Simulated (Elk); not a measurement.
## Second-order optical response of Se

Wanted: χ(2) of Se below and across the gap.

Main program and level: Elk 11.2.3 (patched build); DFT, PBE, all-electron APW+lo, Dirac cores, scalar-relativistic bands, independent-particle optical response without local fields.

## Step 1: Starting point

Symmetry: P3_221, No. 154, trigonal system. The conventional cell has a = 4.355 Å, b = 4.355 Å, c = 4.949 Å, α = 90.00°, β = 90.00°, γ = 120.00°. Se has 2 Se at 2.32 Å nearest.

## Step 2: Ground state

The self-consistent density comes first; it also tells whether there is a gap, which decides the occupations and the need for a Drude term.

This step: DFT, PBE, all-electron APW+lo, Dirac cores, scalar-relativistic bands, ground state (Elk 11.2.3 (patched build)).

elk.in reads:

```
tasks
  0
  120

xctype
  20

nempty
  8

lorbcnd
  .true.

rgkmax
  7.0

swidth
  0.0018375

maxscl
  100

epsengy
  1e-05

sppath
  './'

avec
  8.2300785262 0.0000000000 0.0000000000
  -4.1150392631 7.1274570788 0.0000000000
  0.0000000000 0.0000000000 9.3531049675

atoms
  1
  'Se.in'
  3
  0.7830000000 0.7830000000 0.5000000000   0.000 0.000 0.000
  0.0000000000 0.2170000000 0.8333333333   0.000 0.000 0.000
  0.2170000000 0.0000000000 0.1666666667   0.000 0.000 0.000

ngridk
  5 5 4

vkloff
  0.2500 0.5000 0.6250
```

Launch:

```sh
OMP_NUM_THREADS=2 elk
```

Numbers of over 12 decimals in the logs are rounded to 6 here.

Output:

```text
┌─────────────────────────┐
│ Elk code version 11.2.3 │
└─────────────────────────┘

All units are atomic (Hartree, Bohr, etc.)

┌─────────────────────────────────────────────────┐
│ Ground-state run starting from atomic densities │
└─────────────────────────────────────────────────┘

Lattice vectors :
   8.230078526       0.000000000       0.000000000
  -4.115039263       7.127457079       0.000000000
   0.000000000       0.000000000       9.353104968

Reciprocal lattice vectors :
  0.7634417202      0.4407732827      -0.000000000
[...]
interstitial                :    6.694361503
 muffin-tins (core leakage)
  species : 1 (Se)
[...]
atom 2                    :    31.76854617     (  0.2602776051E-03)
   atom 3                    :    31.76854617     (  0.2602776051E-03)
 total in muffin-tins        :    95.30563850
 total calculated charge     :    101.9988598
 total charge                :    102.0000000
 error                       :   0.1140170216E-02

┌──────────────────────────────┐
│ Self-consistent loop stopped │
└──────────────────────────────┘

Warning : core states of species 1 leak from the muffin-tin :   0.2602776051E-03

Wrote STATE.OUT
[key lines of the parts left out:]
total energy                :     -7290.6945352035
```

Wall time 2.3 min (2 threads of Arm Neoverse V2, shared host); peak memory 0.13 GiB.

This step gave:

| Quantity | Value |
| --- | --- |
| total energy | -7291 Ha |
| Fermi energy | 4.788 eV |
| DOS at the Fermi level | 1.82e-6 states/eV/cell |
| gap on the k-mesh | 1.402 eV |
| direct gap on the mesh | 1.448 eV |

There is a gap, 1.40 eV on this mesh (points off the mesh can give less).

## Step 3: Independent particles

The spectrum is a sum over vertical transitions between filled and empty bands at the fixed density, so many empty bands are needed.

This step: DFT, PBE, all-electron APW+lo, Dirac cores, scalar-relativistic bands, independent-particle optical response without local fields (Elk 11.2.3 (patched build)).

Edit elk.in of step 2 so:

```diff
@@ -1,4 +1,7 @@
 tasks
-  0
-  120
+  121
+
+optcomp
+  1 1
+  3 3
 
@@ -17,9 +20,7 @@
 swidth
-  0.0018375
+  0.0110248
 
-maxscl
-  100
-
-epsengy
-  1e-05
+wplot
+  400 100 0
+  0.0 0.73499
```

Launch:

```sh
OMP_NUM_THREADS=2 elk
```

Output:

```text
┌─────────────────────────────────┐
│ Elk code version 11.2.3 started │
└─────────────────────────────────┘

Info(readinput): the functional depends on the density's gradient
 muffin-tin radial points multiplied by    2.00000
 (not where nrmtscf is given)

┌────────────────────┐
│ Current task : 121 │
└────────────────────┘
Info(checkmt): changed muffin-tin radius of species 1 (Se) from   2.4000 to   2.1709

Info(findsymcrys): atomic basis shift (lattice) :
  0.2170000000      0.2170000000      0.5000000000
See GEOMETRY.OUT for new atomic positions

Info(dielectric):
 dielectric tensor written to EPSILON_ij.OUT
 optical conductivity written to SIGMA_ij.OUT
 for components
  i = 1, j = 1
  i = 3, j = 3

┌──────────────────┐
│ Elk code stopped │
└──────────────────┘
```

Wall time 0.98 s (2 threads); peak memory 0.04 GiB.

Numbers from this step:

| Item | Value |
| --- | --- |
| electronic dielectric constant ε∞, mean over x, y and z (by symmetry where fewer were run) | 10.91 |

Sum at mesh points, not converged in k; values under the direct gap are tails of Lorentzian lines. Table of Im ε by photon energy; read off at these points:

| photon energy (eV) | E ∥ x | E ∥ z |
| --- | --- | --- |
| 0.00 | 0 | 0 |
| 0.50 | 0.316 | 0.483 |
| 1.00 | 0.980 | 1.35 |
| 1.50 | 3.39 | 4.21 |
| 2.00 | 4.44 | 7.42 |
| 2.50 | 5.67 | 12.7 |
| 3.00 | 9.08 | 21.9 |
| 3.10 | 9.33 | 22.6 |
| 3.15 | 9.31 | 22.7 |
| 3.50 | 7.98 | 19.7 |
| 4.00 | 7.21 | 14.0 |
| 4.50 | 6.02 | 8.32 |
| 5.00 | 4.45 | 6.04 |
| 5.50 | 3.87 | 5.83 |
| 6.00 | 3.63 | 4.97 |
| 6.50 | 3.87 | 6.06 |
| 7.00 | 4.42 | 7.39 |
| 7.50 | 4.54 | 6.96 |
| 8.00 | 5.23 | 5.44 |
| 8.10 | 5.25 | 5.15 |
| 8.50 | 5.24 | 4.09 |
| 9.00 | 4.89 | 3.25 |
| 9.50 | 4.35 | 2.43 |
| 10.00 | 3.79 | 1.74 |
| 10.50 | 3.71 | 1.59 |
| 11.00 | 3.63 | 1.51 |
| 11.50 | 2.93 | 1.29 |
| 12.00 | 2.52 | 1.11 |
| 12.50 | 2.07 | 1.01 |
| 13.00 | 1.57 | 0.908 |
| 13.50 | 1.34 | 0.854 |
| 14.00 | 1.11 | 0.694 |
| 14.50 | 0.960 | 0.576 |
| 15.00 | 0.905 | 0.572 |
| 15.50 | 0.828 | 0.567 |
| 16.00 | 0.721 | 0.530 |
| 16.50 | 0.674 | 0.509 |
| 17.00 | 0.588 | 0.469 |
| 17.50 | 0.507 | 0.445 |
| 18.00 | 0.481 | 0.402 |
| 18.50 | 0.433 | 0.341 |
| 19.00 | 0.367 | 0.287 |
| 19.50 | 0.323 | 0.258 |

The most distinct maxima of the Im ε (E ∥ x) lie at 3.10 and 8.10 eV, the highest at 3.10 eV. 

## Step 4: Second-harmonic generation with scissors of 1.5 eV

The second-order response, which needs sums over three bands.

This step: DFT, PBE, all-electron APW+lo, Dirac cores, scalar-relativistic bands, independent-particle second-harmonic generation (Elk 11.2.3 (patched build)).

Edit elk.in of step 3 so:

```diff
@@ -1,7 +1,7 @@
 tasks
-  121
+  125
 
 optcomp
-  1 1
-  3 3
+  1 1 1
+  1 2 3
 
@@ -20,7 +20,10 @@
 swidth
-  0.0110248
+  0.0036749
 
 wplot
-  400 100 0
-  0.0 0.73499
+  240 100 0
+  0.0 0.2205
+
+scissor
+  0.055124
```

Launch:

```sh
OMP_NUM_THREADS=2 elk
```

Output:

```text
┌─────────────────────────────────┐
│ Elk code version 11.2.3 started │
└─────────────────────────────────┘

Info(readinput): the functional depends on the density's gradient
 muffin-tin radial points multiplied by    2.00000
 (not where nrmtscf is given)

┌────────────────────┐
│ Current task : 125 │
└────────────────────┘
Info(checkmt): changed muffin-tin radius of species 1 (Se) from   2.4000 to   2.1709

Info(findsymcrys): atomic basis shift (lattice) :
  0.2170000000      0.2170000000      0.5000000000
See GEOMETRY.OUT for new atomic positions

Info(nonlinopt):
 Following the convention in Phys. Rev. B 48, 11705 (1993) and
 Phys. Rev. B 53, 10751 (1996), the second-order response
 functions χ_II(-2ω;ω,ω), η_II(-2ω;ω,ω) and i/2ω σ_II(-2ω;ω,ω)
 were written to the files CHI_II_2WWW_abc.OUT,
 ETA_II_2WWW_abc.OUT and SIGMA_II_2WWW_abc.OUT, respectively

 The total second-order response function χ(-2ω;ω,ω) was
 written to the file CHI_2WWW_abc.OUT

 This was done for Cartesian components :
  a = 1, b = 1, c = 1
  a = 1, b = 2, c = 3

┌──────────────────┐
│ Elk code stopped │
└──────────────────┘
```

Run time: 1.1 s. Hardware: 2 threads; peak memory 0.04 GiB; 2 s of CPU time.

Numbers from this step:

| Quantity | Value |
| --- | --- |
| largest chi(2) component at low energy | 60.84 pm/V |
| largest chi(2) at a resonance | 363.2 pm/V |

Sum at mesh points, not converged in k. |χ(2)(−2ω;ω,ω)| against pump photon energy:

| pump photon energy (eV) | xxx (pm/V) | xyz (pm/V) |
| --- | --- | --- |
| 0.2 | 61.6 | 1.21 |
| 0.4 | 64.2 | 2.45 |
| 0.6 | 68.8 | 4.15 |
| 0.8 | 76.4 | 6.87 |
| 1.0 | 88.2 | 12.2 |
| 1.2 | 107 | 26.3 |
| 1.4 | 128 | 86.0 |
| 1.6 | 138 | 73.9 |
| 1.8 | 269 | 139 |
| 2.0 | 340 | 138 |
| 2.2 | 350 | 138 |
| 2.4 | 317 | 59.2 |
| 2.6 | 337 | 63.6 |
| 2.8 | 290 | 92.0 |
| 3.0 | 337 | 131 |
| 3.2 | 307 | 101 |
| 3.4 | 255 | 90.1 |
| 3.6 | 205 | 111 |
| 3.8 | 198 | 79.4 |
| 4.0 | 256 | 65.9 |
| 4.2 | 354 | 95.7 |
| 4.4 | 237 | 260 |
| 4.6 | 84.8 | 153 |
| 4.8 | 151 | 88.5 |
| 5.0 | 186 | 76.0 |
| 5.2 | 36.9 | 42.1 |
| 5.4 | 48.9 | 50.7 |
| 5.6 | 134 | 79.7 |
| 5.8 | 72.4 | 59.3 |

## Step 5: Results

- electronic dielectric constant ε∞, mean over x, y and z (by symmetry where fewer were run) (independent particles): 10.9
- largest chi(2) component at low energy (second-harmonic generation with scissors of 1.5 eV, xxx): 60.8 pm/V

**Reading.** The largest component at low energy is 60.8 pm/V with a scissors shift of 1.5 eV; the highest resonance of the components run reaches 363 pm/V on the program's fine grid, a height that hangs on mesh and broadening. Excitons and phonon-assisted transitions are missing, and so are local fields; PBE gaps are as a rule too small, which pulls the onset down and ε∞ up. The mesh misses the corner K of the hexagonal zone, so gaps read from it can be too wide where band edges lie there. In the base run the sum runs over mesh points 0.33 Å⁻¹ apart with no interpolation, so peaks are partly noise of the mesh, and static values can be far off. The mesh is shifted off Γ, so gaps read from it can miss the band edges. These are independent-particle sums without local fields or excitons; the scissors shift is typed, and χ(2) falls as the gap grows. The shifted mesh holds no −k partners, which leaves spurious terms in χ(2) at low energy. Second-order sums converge slowly in k, and this mesh is coarse, so single components can be off by a large factor. Besides steps told in other documents, this task had 1 step that the program refused or didn't finish; those not told in a step above aren't shown.

[Machine, clock and banner lines and Python warnings are left out of the logs.]

[Logs are printed without paths, hosts, clocks, repeated set-up lines and the standing remarks that a program may print on its own settings, such as how far it seeks lower states.]

[Hosts, paths, dates, database ids (printed as entryN), source tags and the programs' standing remarks are cut or masked in the printed files.]
